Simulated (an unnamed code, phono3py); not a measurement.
Consider KI, space group Fm-3m.

```
K I
1.0
     0.00000    3.40894    3.40894
     3.40894    0.00000    3.40894
     3.40894    3.40894    0.00000
K I
1 1
Direct
  0.00000 0.00000 0.00000
  0.50000 0.50000 0.50000
```

Method: DFT LDA, scalar-relativistic, plane waves, PAW; PAW set soft_1 (unnamed code). Run with cutoff 420 eV, 4×4×4 k-mesh, fixed occupations, search for lower states off, third order supercell 2×2×2, pair cutoff 3.559 Å, distances inside cutoff 1, atoms in the supercell 16, q-mesh of the transport sums 9×9×9, isotopes natural, dipole term asked on, 2×2×2 supercell, PAW set soft 1.

Transverse modes.

**Question.** Predict the infrared spectrum.

2 atoms give 3 optical modes at Γ; symmetry groups them and decides which can show, and 1 distinct line is stronger than 1 % of the strongest. The crystal has an inversion centre, so only odd (u) modes absorb infrared light. The infrared spectrum is led by the line at 115 cm⁻¹ (T1u).

Transverse modes. Lines of the infrared spectrum (strongest = 100):

| position (cm⁻¹) | label | IR intensity ((D/A)^2/amu), degenerate modes summed, relative |
| --- | --- | --- |
| 115 | T1u | 100 |

Wall times in the study that this comes from, which may hold more runs than are used here (LDA, KI), all on 8 threads of Arm Neoverse V1, shared host:

| program | run | atoms | k-mesh | cutoff | q-mesh | supercell | third-order supercell | dense mesh | runs | wall time |
| --- | --- | --- | --- | --- | --- | --- | --- | --- | --- | --- |
| unnamed code | SCF | 2 | 4×4×4 | 420 eV | – | – | – | – | 1 | 0.91 s |
| unnamed code | cell relaxation | 2 | 6×6×6 | 420 eV | – | – | – | – | 3 | 0.87 to 1.9 s each |
| unnamed code | finite-displacement phonons and thermal conductivity (altered settings) | 2 in the unit cell | 4×4×4 | 420 eV | – | 2×2×2 | 2×2×2 | 9×9×9 | 1 | 84 s |
| unnamed code | finite-displacement phonons and thermal conductivity (altered settings) | 2 in the unit cell | 4×4×4 | 420 eV | 4×4×4 | – | 2×2×2 | 15×15×15 | 1 | 1.7 min |
| phono3py | three-phonon scattering from given force constants (altered settings) | 2 in the unit cell | – | – | – | 4×4×4 | 2×2×2 | 15×15×15 | 12 | 2.2 to 29 s each |
| phono3py | three-phonon scattering from given force constants (altered settings) | 2 in the unit cell | – | – | – | 4×4×4 | 2×2×2 | 3×3×3 | 1 | 1 s |
| phono3py | three-phonon scattering from given force constants (altered settings) | 2 in the unit cell | – | – | – | 4×4×4 | 2×2×2 | 5×5×5 | 1 | 1 s |
| phono3py | three-phonon scattering from given force constants (altered settings) | 2 in the unit cell | – | – | – | 4×4×4 | 2×2×2 | 9×9×9 | 1 | 1.2 s |
| phono3py | three-phonon scattering from given force constants (altered settings) | 2 in the unit cell | – | – | – | 4×4×4 | 2×2×2 | 11×11×11 | 1 | 1.6 s |
| phono3py | three-phonon scattering from given force constants (altered settings) | 2 in the unit cell | – | – | – | 4×4×4 | 2×2×2 | 19×19×19 | 2 | 1 to 9.9 s each |
| phono3py | three-phonon scattering from given force constants (altered settings) | 2 in the unit cell | – | – | – | 4×4×4 | 2×2×2 | 23×23×23 | 1 | 26 s |
| phono3py | three-phonon scattering from given force constants (altered settings) | 2 in the unit cell | – | – | – | 4×4×4 | 2×2×2 | 29×29×29 | 1 | 92 s |
| phono3py | three-phonon scattering from given force constants (altered settings) | 2 in the unit cell | – | – | – | 4×4×4 | 2×2×2 | – | 1 | 1.1 s |

[Logs are printed without paths, hosts, clocks, repeated set-up lines and the standing remarks that a program may print on its own settings, such as how far it seeks lower states.]

[Hosts, paths, dates, database ids (printed as entryN), source tags and the programs' standing remarks are cut or masked in the printed files.]

[A step with changed settings may run another functional than the one named; its input shows which.]
